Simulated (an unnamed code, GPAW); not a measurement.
# GeSe2 (model structure): what the settings do to the optical spectrum, part 2 of 2

Aim: to see which settings the spectrum of GeSe2 (model structure) depends on. The cell was made here by substitution or stacking, whether or not such a phase is known. The cell is first relaxed with the unnamed code.

GPAW 26.7.0; DFT, RPBE, plane-wave PAW (GPAW data sets), scalar-relativistic, RPA, optical limit.

So far. Step 7 (Broadening, 0.3 eV): The static polarisability goes from 2.90 to 2.87 Å and the strongest peak goes from 4.68 to 4.67 eV.

## (9) Scissors of 1.5 eV

A scissors shift moves all empty bands up rigidly, as a cheap stand-in for the quasiparticle correction.

Contents of df.py:

```python
from gpaw.response.df import DielectricFunction

df = DielectricFunction('full.gpw', frequencies={'type': 'nonlinear', 'domega0': 0.03, 'omega2': 8},
                        ecut=30,
                        eta=0.1,
                        nbands=50,
                        truncation='2D',
                        eshift=1.5,
                        txt='df.txt')
for direction in ['x']:
    df.get_polarizability(xc='RPA', direction=direction, filename=f'df_{direction}.csv')
```

Started as:

```console
> OMP_NUM_THREADS=1 python df.py
```

Numbers of over 12 decimals in the logs are rounded to 6 here.

What it wrote:

```text
Using integrator: PointIntegrator
NonLinearFrequencyDescriptor(from 0.000 to 33.419 eV, 409 points)
Nonperiodic BCs:  [False False  True]
Using integrator: PointIntegrator
NonLinearFrequencyDescriptor(from 0.000 to 33.419 eV, 409 points)
Nonperiodic BCs:  [False False  True]

Calculating chi0 body with:
    Ground state adapter containing:
    Number of spins: 1
    Number of kpoints: 324
    Number of irreducible kpoints: 100
    Number of completely occupied states: 8
    Number of partially occupied states: 8

    Linear response parametrization:
    q_c: [0.0, 0.0, 0.0]
[...]
Calculating chi0 optical extensions with:
    Ground state adapter containing:
    Number of spins: 1
    Number of kpoints: 324
    Number of irreducible kpoints: 100
    Number of completely occupied states: 8
    Number of partially occupied states: 8

    Linear response parametrization:
    Number of frequency points: 409
    Planewave cutoff: 30.0
    Number of bands: 50
    Number of planewaves: 105
    Broadening (eta): 0.1
Integrating chi0 head and wings.

Symmetries of q_c:
    Direct symmetries (Uq -> q): 4
    Indirect symmetries (TUq -> q): 4
In total 8 allowed symmetries.

100 groups of equivalent kpoints. 69.135802% reduction.

Integral kind: spectral function wings
```

This step gave:

| Quantity | Value |
| --- | --- |
| static polarisability along x | 2.133 Å |
| strongest absorbance peak | 6.186 eV |
| peak absorbance | 19.00 % |

The absorbance of the free sheet has structure finer than the step of the table below, so its rows give means over 0.5 eV, whole bins alone (the curve runs from 0 to 15.0 eV). Peaks (eV: height): base run 3.64: 13.6, 4.70: 15.0, 5.61: 8.43, 6.33: 9.30, 8.27: 10.1, 10.95: 6.93; scissors of 1.5 eV 5.12: 18.0, 6.18: 19.0, 7.10: 10.6, 7.85: 11.3, 9.75: 11.9.

The runs together. Table of absorbance of the free sheet by photon energy; means over each step:

| photon energy (eV) | base run (%) | scissors of 1.5 eV (%) |
| --- | --- | --- |
| 0.5 | 0.0251 | 0.00258 |
| 1.0 | 0.505 | 0.0110 |
| 1.5 | 0.468 | 0.0319 |
| 2.0 | 0.304 | 0.116 |
| 2.5 | 0.724 | 1.24 |
| 3.0 | 1.91 | 0.985 |
| 3.5 | 9.83 | 0.553 |
| 4.0 | 10.0 | 1.17 |
| 4.5 | 11.3 | 2.85 |
| 5.0 | 8.56 | 13.3 |
| 5.5 | 7.27 | 13.3 |
| 6.0 | 5.76 | 14.5 |
| 6.5 | 7.83 | 11.0 |
| 7.0 | 8.37 | 9.19 |
| 7.5 | 9.29 | 7.20 |
| 8.0 | 9.60 | 9.58 |
| 8.5 | 8.28 | 10.1 |
| 9.0 | 7.68 | 11.1 |
| 9.5 | 7.05 | 11.3 |
| 10.0 | 6.20 | 9.71 |
| 10.5 | 5.28 | 8.96 |
| 11.0 | 6.26 | 8.20 |
| 11.5 | 4.97 | 7.17 |
| 12.0 | 4.68 | 6.10 |
| 12.5 | 4.85 | 7.18 |
| 13.0 | 3.80 | 5.70 |
| 13.5 | 3.22 | 5.35 |
| 14.0 | 3.34 | 5.48 |
| 14.5 | 3.39 | 4.31 |

The static polarisability goes from 2.90 to 2.13 Å and the strongest peak goes from 4.68 to 6.19 eV.

## (10) Coarser mesh, 12×12×1

The spectrum is a sum over the zone, so the mesh is the first thing to converge.

This step: DFT, RPBE, plane-wave PAW (GPAW data sets), scalar-relativistic, bands at fixed density (GPAW 26.7.0).

Contents of nscf.py:

```python
from ase.dft.bandgap import bandgap
from gpaw import GPAW, FermiDirac

calc = GPAW('gs.gpw').fixed_density(kpts={'size': (12, 12, 1), 'gamma': True}, nbands=56, convergence={'bands': 50},
                                    occupations=FermiDirac(0.001), txt='nscf.txt')
print('gap (eV)', bandgap(calc, output=None)[0])
print('direct gap (eV)', bandgap(calc, direct=True, output=None)[0])
print('top band over the Fermi level (eV)', min(calc.get_eigenvalues(kpt=k)[49] for k in range(len(calc.get_ibz_k_points()))) - calc.get_fermi_level())
calc.write('full.gpw', mode='all')
```

Started as:

```console
> OMP_NUM_THREADS=1 python nscf.py
```

What it wrote:

```text
Diagonalizing LCAO Hamiltonian
Converting LCAO to pw mode
convergence criteria:
- Maximum integral of absolute [eigenst]ate change: 4e-08 eV^2 / valence electron
maximum number of iterations: 150

SCF iterations
|iter     |      energy | eigst |  dens |
|iter:   1||             | +3.67 |       |
|iter:   2||             | +2.32 |       |
|iter:   3||             | +1.27 |       |
[...]
|iter:  13||             | -6.76 |       |
|iter:  14||             | -7.29 |       |
|iter:  15||             | -7.70c|       |
SCF steps: 15
  __  _  _
 | _ |_)|_||  |
 |__||  | ||/\| - 26.7.0

Versions:
  Python: 3.12.14
  ASE:    3.29.0
  Numpy:  2.5.5
  Scipy:  1.18.1
  Libxc:  7.0.0

Input parameters:
  mode=PW(ecut=400.0),
  convergence={'bands': 50},
  gpts=array([18, 18, 90]),
  kpts=MonkhorstPack(size=(12, 12, 1), gamma=True),
  maxiter=150,
  nbands=56,
  occupations=Occupations(name='fermi-dirac', width=0.001, fixmagmom=False),
  parallel={},
  xc=XC(name='RPBE')

--- standard output ---
gap (eV) 0.573071
direct gap (eV) 0.818677
top band over the Fermi level (eV) 17.157334
```

## (11) Dielectric function on the coarser mesh, 12×12×1

A change of the response mesh tests the sum over the zone.

This step: DFT, RPBE, plane-wave PAW (GPAW data sets), scalar-relativistic, RPA, optical limit (GPAW 26.7.0).

df.py: that of step 9 with these lines changed.

```diff
@@ -7,3 +7,2 @@
                         truncation='2D',
-                        eshift=1.5,
                         txt='df.txt')
```

Started as:

```console
> OMP_NUM_THREADS=1 python df.py
```

What it wrote:

```text
Using integrator: PointIntegrator
NonLinearFrequencyDescriptor(from 0.000 to 33.419 eV, 409 points)
Nonperiodic BCs:  [False False  True]
Using integrator: PointIntegrator
NonLinearFrequencyDescriptor(from 0.000 to 33.419 eV, 409 points)
Nonperiodic BCs:  [False False  True]

Calculating chi0 body with:
    Ground state adapter containing:
    Number of spins: 1
    Number of kpoints: 144
    Number of irreducible kpoints: 49
    Number of completely occupied states: 8
    Number of partially occupied states: 8

    Linear response parametrization:
    q_c: [0.0, 0.0, 0.0]
[...]
Calculating chi0 optical extensions with:
    Ground state adapter containing:
    Number of spins: 1
    Number of kpoints: 144
    Number of irreducible kpoints: 49
    Number of completely occupied states: 8
    Number of partially occupied states: 8

    Linear response parametrization:
    Number of frequency points: 409
    Planewave cutoff: 30.0
    Number of bands: 50
    Number of planewaves: 105
    Broadening (eta): 0.1
Integrating chi0 head and wings.

Symmetries of q_c:
    Direct symmetries (Uq -> q): 4
    Indirect symmetries (TUq -> q): 4
In total 8 allowed symmetries.

49 groups of equivalent kpoints. 65.972222% reduction.

Integral kind: spectral function wings
```

Read-outs, printed or worked out from the files:

| Item | Value |
| --- | --- |
| static polarisability along x | 2.962 Å |

The sum runs over mesh points 0.14 Å⁻¹ apart with no interpolation, so peaks are partly noise of the mesh; over so small a direct gap single mesh points weigh heavily, so ε∞, n and their changes from run to run can be far off.

The absorbance of the free sheet has structure finer than the step of the table below, so its rows give means over 0.5 eV, whole bins alone (the curve runs from 0 to 15.0 eV). Peaks (eV: height): base run 3.64: 13.6, 4.70: 15.0, 5.61: 8.43, 6.33: 9.30, 8.27: 10.1, 10.95: 6.93; dielectric function on the coarser mesh, 12×12×1 3.64: 12.2, 4.42: 14.0, 7.27: 9.98, 8.15: 10.3.

The runs together. The absorbance of the free sheet by photon energy; means over each step:

| photon energy (eV) | base run (%) | dielectric function on the coarser mesh, 12×12×1 (%) |
| --- | --- | --- |
| 0.5 | 0.0251 | 0.0314 |
| 1.0 | 0.505 | 0.641 |
| 1.5 | 0.468 | 0.390 |
| 2.0 | 0.304 | 0.309 |
| 2.5 | 0.724 | 0.721 |
| 3.0 | 1.91 | 2.10 |
| 3.5 | 9.83 | 9.88 |
| 4.0 | 10.0 | 8.71 |
| 4.5 | 11.3 | 12.9 |
| 5.0 | 8.56 | 8.18 |
| 5.5 | 7.27 | 7.37 |
| 6.0 | 5.76 | 5.72 |
| 6.5 | 7.83 | 7.97 |
| 7.0 | 8.37 | 8.36 |
| 7.5 | 9.29 | 9.14 |
| 8.0 | 9.60 | 9.78 |
| 8.5 | 8.28 | 8.24 |
| 9.0 | 7.68 | 7.57 |
| 9.5 | 7.05 | 6.82 |
| 10.0 | 6.20 | 6.66 |
| 10.5 | 5.28 | 5.11 |
| 11.0 | 6.26 | 6.00 |
| 11.5 | 4.97 | 5.14 |
| 12.0 | 4.68 | 4.70 |
| 12.5 | 4.85 | 4.85 |
| 13.0 | 3.80 | 3.84 |
| 13.5 | 3.22 | 3.17 |
| 14.0 | 3.34 | 3.31 |
| 14.5 | 3.39 | 3.40 |

The static polarisability goes from 2.90 to 2.96 Å.

## (12) The ladder

Missteps, static runs and runs along another axis are left out of this table.

Results by setting:

| no. | run | static polarisability along x (Å) |
| --- | --- | --- |
| 1 | dielectric function, RPA | 2.899 |
| 2 | broadening, 0.3 eV | 2.869 |
| 3 | fewer bands | 2.861 |
| 4 | scissors of 1.5 eV | 2.133 |
| 5 | dielectric function on the coarser mesh, 12×12×1 (k not converged) | 2.962 |

## (13) What came out

```yaml
static_polarisability_along_x: 2.90 Å
strongest_absorbance_peak: 4.68 eV
peak_absorbance: 15.0 %
```

The static polarisability moves most in “scissors of 1.5 eV” (-26 %), “dielectric function on the coarser mesh, 12×12×1” (+2 %) and “fewer bands” (-1 %). In the base run the highest peak of the absorbance is 15.0 % of normally incident light, at 4.68 eV (E ∥ x, up to 15 eV). Across the runs of step 12 the static polarisability along x runs from 2.13 Å (scissors of 1.5 eV) to 2.96 Å (dielectric function on the coarser mesh, 12×12×1 (k not converged)). Excitons and phonon-assisted transitions are missing; RPBE gaps are as a rule too small, which pulls the onset down and the polarisability up. The sum runs over mesh points, so small or evenly spaced maxima can still be ripples of the mesh. GPAW gives the polarisability directly, with the Coulomb interaction cut off across the sheet. Besides steps told in other documents, this task had 1 step that the program refused or didn't finish; those not told in a step above aren't shown.

[Machine, clock and banner lines and Python warnings are left out of the logs.]

[Logs are printed without paths, hosts, clocks, repeated set-up lines and the standing remarks that a program may print on its own settings, such as how far it seeks lower states.]

[Hosts, paths, dates, database ids (printed as entryN), source tags and the programs' standing remarks are cut or masked in the printed files.]
